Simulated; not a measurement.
# InGa2N3 (Cmc2_1): G0W0 on DFT+U starts

How do the start's gap and the G0W0 gap of InGa2N3 (Cmc2_1) follow the U on Ga d?

Program: an electronic-structure code. Level of theory: G0W0 on a series of starts, plane waves, PAW. Results are calculated unless marked as measured.

This is a report of a sequence of runs, with most program output left out.

## 1. Starting point

It takes space group Cmc2_1 (No. 36, orthorhombic). Conventional cell: a = 10.009 Å, b = 5.773 Å, c = 5.390 Å, α = 90.00°, β = 90.00°, γ = 90.00°. Nearest to In lie 4 N at 2.18 to 2.19 Å. Nearest to Ga lie 4 N at 1.97 to 1.98 Å. Nearest to N lie 3 Ga at 1.97 to 1.98 Å and 1 In at 2.18 Å. Nearest to N lie 2 Ga at 1.97 Å and 2 In at 2.18 to 2.19 Å. Farther neighbours and most contacts between anions are not listed.

Structure file:

```cif
data_structure
_symmetry_space_group_name_H-M 'P 1'
_symmetry_Int_Tables_number 1
_cell_length_a 5.7771
_cell_length_b 5.7771
_cell_length_c 5.3903
_cell_angle_alpha 90.000
_cell_angle_beta 90.000
_cell_angle_gamma 59.953
_cell_volume 155.73
loop_
_atom_site_label
_atom_site_type_symbol
_atom_site_fract_x
_atom_site_fract_y
_atom_site_fract_z
_atom_site_occupancy
In1 In 0.32527 0.67473 0.98970 1
In2 In 0.67473 0.32527 0.48970 1
Ga3 Ga 0.00709 0.33385 0.99257 1
Ga4 Ga 0.66615 0.99291 0.99257 1
Ga5 Ga 0.99291 0.66615 0.49257 1
Ga6 Ga 0.33385 0.00709 0.49257 1
N7 N 0.02683 0.33368 0.35888 1
N8 N 0.66632 0.97318 0.35888 1
N9 N 0.97318 0.66632 0.85888 1
N10 N 0.33368 0.02683 0.85888 1
N11 N 0.30745 0.69256 0.39539 1
N12 N 0.69256 0.30745 0.89539 1
```

The cell and positions are those that the Materials Project relaxed with its own functionals (PBE, PBE+U or r2SCAN), kept fixed.

## 2. Start PBE

Now the one-shot GW correction: screening in the RPA, then the self-energy of the levels asked for. This step takes PAW set soft_1 files.

This step: G0W0 on PBE, plane waves, PAW; PAW set soft_1.

The input, input.yaml:

```yaml
crystal:
  lattice:
    - [5.0043409607, -2.8865205108, 0.0]
    - [5.0043409607, 2.8865205108, 0.0]
    - [0.0, 0.0, 5.390303]
  atoms:
    - { symbol: In, position: [0.325265, 0.674735, 0.989696] }
    - { symbol: In, position: [0.674735, 0.325265, 0.489696] }
    - { symbol: Ga, position: [0.007088, 0.333852, 0.992575] }
    - { symbol: Ga, position: [0.666148, 0.992912, 0.992575] }
    - { symbol: Ga, position: [0.992912, 0.666148, 0.492575] }
    - { symbol: Ga, position: [0.333852, 0.007088, 0.492575] }
    - { symbol: "N", position: [0.026825, 0.333679, 0.358883] }
    - { symbol: "N", position: [0.666321, 0.973175, 0.358883] }
    - { symbol: "N", position: [0.973175, 0.666321, 0.858883] }
    - { symbol: "N", position: [0.333679, 0.026825, 0.858883] }
    - { symbol: "N", position: [0.307445, 0.692555, 0.395389] }
    - { symbol: "N", position: [0.692555, 0.307445, 0.895389] }
kpoints:
  mp_grid: { grid: [3, 3, 2] }
hamiltonian:
  xc: pbe
  pseudopotentials: { kind: paw, paw: { folder: soft_1 } }
scf:
  occupations: { method: fixed }
gw:
  n_empty_bands: 649
  ecut_chi: 150.0
  qp_bands: [v4, c4]
  qp_kpoints: band_edges
  screening: { model: contour_deformation }
```

Started as:

```
dft run input.yaml --threads 2 --pin off --max-ram 92160MiB --backend cuda --events-out ev --progress --plain --runs-dir out --devices 1 --max-vram 13GiB
```

It took 37 s on 1 × NVIDIA H100 80GB HBM3 (shared by 6 runs) with 2 threads of AMD EPYC 7R13 (Zen 3), shared host; peak memory 2 GiB.

Numbers from this step:

* bands summed: 703
* RPA ε∞ on this mesh (eigenvalues): 16.78, 16.82, 16.93
* plane waves in the screening matrix: 647
* q-points in the mesh: 18
* G0W0 gap on the mesh: 1.530 eV
* k of the valence top: 0, 0, 0
* k of the conduction bottom: 0, 0, 0
* starting gap on the mesh: 0.8923 eV
* Z at the valence top: 0.7095
* Z at the conduction bottom: 0.7428
* least direct G0W0 gap on the computed points: 1.530 eV

The gap on the mesh goes from 0.89 eV to 1.53 eV, a correction of +0.64 eV. Between the two edge states, bare exchange in place of the xc potential would open the gap by 7.19 eV, and correlation takes back 6.55 eV.

## 3. Start PBE+U(Ga-d,4)

A Hubbard term shifts the chosen shell in the start, and with it the screening and the orbitals.

This step: G0W0 on PBE+U, plane waves, PAW; PAW set soft_1.

input.yaml, as its differences from that of step 2:

```diff
@@ -22,2 +22,5 @@
   xc: pbe
+  hubbard:
+    projectors: ortho-atomic
+    sites: [{ species: Ga, l: d, u_eff: 4.0 }]
   pseudopotentials: { kind: paw, paw: { folder: soft_1 } }
```

The job ended after 20 s (1 × NVIDIA H100 80GB HBM3 (shared by 6 runs) with 2 threads; peak memory 2 GiB; 28 s of CPU time).

Numbers from this step:

```yaml
bands_summed: 703
rpa_eps_infinity_on_this_mesh_eigenvalues: 15.94, 15.99, 16.04
plane_waves_in_the_screening_matrix: 647
q_points_in_the_mesh: 18
g0w0_gap_on_the_mesh: 1.544 eV
k_of_the_valence_top: 0, 0, 0
k_of_the_conduction_bottom: 0, 0, 0
starting_gap_on_the_mesh: 0.9186 eV
z_at_the_valence_top: 0.7107
z_at_the_conduction_bottom: 0.7443
least_direct_g0w0_gap_on_the_computed_points: 1.544 eV
```

Against the run with 3×3×2 mesh, 649 empty bands, screening to 150 eV, PAW set soft_1 files on PBE, the gap moves by +0.014 eV, while the start moved by +0.03 eV.

## 4. Start PBE+U(Ga-d,5)

input.yaml, as its differences from that of step 3:

```diff
@@ -24,3 +24,3 @@
     projectors: ortho-atomic
-    sites: [{ species: Ga, l: d, u_eff: 4.0 }]
+    sites: [{ species: Ga, l: d, u_eff: 5.0 }]
   pseudopotentials: { kind: paw, paw: { folder: soft_1 } }
```

Wall time 26 s (1 × NVIDIA H100 80GB HBM3 (shared by 6 runs) with 2 threads); peak memory 2 GiB.

Numbers from this step:

```
bands summed                                 : 703
RPA ε∞ on this mesh (eigenvalues)            : 15.77, 15.83, 15.86
plane waves in the screening matrix          : 647
G0W0 gap on the mesh                         : 1.548 eV
k of the valence top                         : 0, 0, 0
k of the conduction bottom                   : 0, 0, 0
starting gap on the mesh                     : 0.9241 eV
least direct G0W0 gap on the computed points : 1.548 eV
```

Against the run with 3×3×2 mesh, 649 empty bands, screening to 150 eV, PAW set soft_1 files on PBE+U(Ga-d,4), the gap moves by +0.004 eV.

## 5. Start PBE+U(Ga-d,8)

input.yaml, as its differences from that of step 4:

```diff
@@ -24,3 +24,3 @@
     projectors: ortho-atomic
-    sites: [{ species: Ga, l: d, u_eff: 5.0 }]
+    sites: [{ species: Ga, l: d, u_eff: 8.0 }]
   pseudopotentials: { kind: paw, paw: { folder: soft_1 } }
```

The job ended after 26 s (1 × NVIDIA H100 80GB HBM3 (shared by 6 runs) with 2 threads; peak memory 2 GiB).

Numbers from this step:

```yaml
bands_summed: 703
rpa_eps_infinity_on_this_mesh_eigenvalues: 15.31, 15.41, 15.41
plane_waves_in_the_screening_matrix: 647
g0w0_gap_on_the_mesh: 1.559 eV
k_of_the_valence_top: 0, 0, 0
k_of_the_conduction_bottom: 0, 0, 0
starting_gap_on_the_mesh: 0.9390 eV
least_direct_g0w0_gap_on_the_computed_points: 1.559 eV
```

Against the run with 3×3×2 mesh, 649 empty bands, screening to 150 eV, PAW set soft_1 files on PBE+U(Ga-d,5), the gap moves by +0.012 eV.

## 6. The series

All with 3×3×2 mesh, 649 empty bands, screening to 150 eV, PAW set soft_1 files. Times are wall times on 1 × NVIDIA H100 80GB HBM3 (shared by 6 runs) with 2 threads of AMD EPYC 7R13 (Zen 3), shared host, good to a factor of about two.

```csv
U on Ga d (eV),starting gap (eV),G0W0 gap (eV),shift (eV),mean RPA ε∞,time
0,0.89,1.53,+0.64,16.84,37 s
4,0.92,1.54,+0.63,15.99,20 s
5,0.92,1.55,+0.62,15.82,26 s
8,0.94,1.56,+0.62,15.38,26 s
```

## 7. Outcome

```
PBE           : start 0.89 eV, G0W0 1.53 eV
PBE+U(Ga-d,4) : start 0.92 eV, G0W0 1.54 eV
PBE+U(Ga-d,5) : start 0.92 eV, G0W0 1.55 eV
PBE+U(Ga-d,8) : start 0.94 eV, G0W0 1.56 eV
known limits  : not at the basis limit; no spin-orbit coupling; coarse k mesh
```

**Reading.** From 0 to 8 eV the starting gap changes by +0.05 eV and the G0W0 gap by +0.03 eV, while the mean ε∞ goes from 16.84 to 15.38. The correction stays positive over the whole series, so no start here reproduces itself. Bands and cutoff are finite, so the gap is not at the basis limit. The miss can reach some tenths of an eV and take either sign; the mesh is an error of its own. The 3×3×2 mesh is coarse for this cell (its supercell is 11 Å along the shortest edge). The RPA ε∞ on it, from the PBE start, is 16.78, 16.82 and 16.93; such meshes misread the long-range screening, most where the gap is narrow. The many-body steps are scalar-relativistic: spin-orbit coupling is not in them.

[Paths, hosts, dates, memory and timing lines, banners, echoed tables and standing remarks are left out of the program output.]

[Logs are printed without paths, hosts, clocks, repeated set-up lines and the standing remarks that a program may print on its own settings, such as how far it seeks lower states.]

[Runs of the session that timed out or met a known fault of the program may be left out.]

[Cells called generated may have been cut or substituted from an entry of the Crystallography Open Database or the Materials Project.]

[Hosts, paths, dates, database ids (printed as entryN), source tags and the programs' standing remarks are cut or masked in the printed files.]
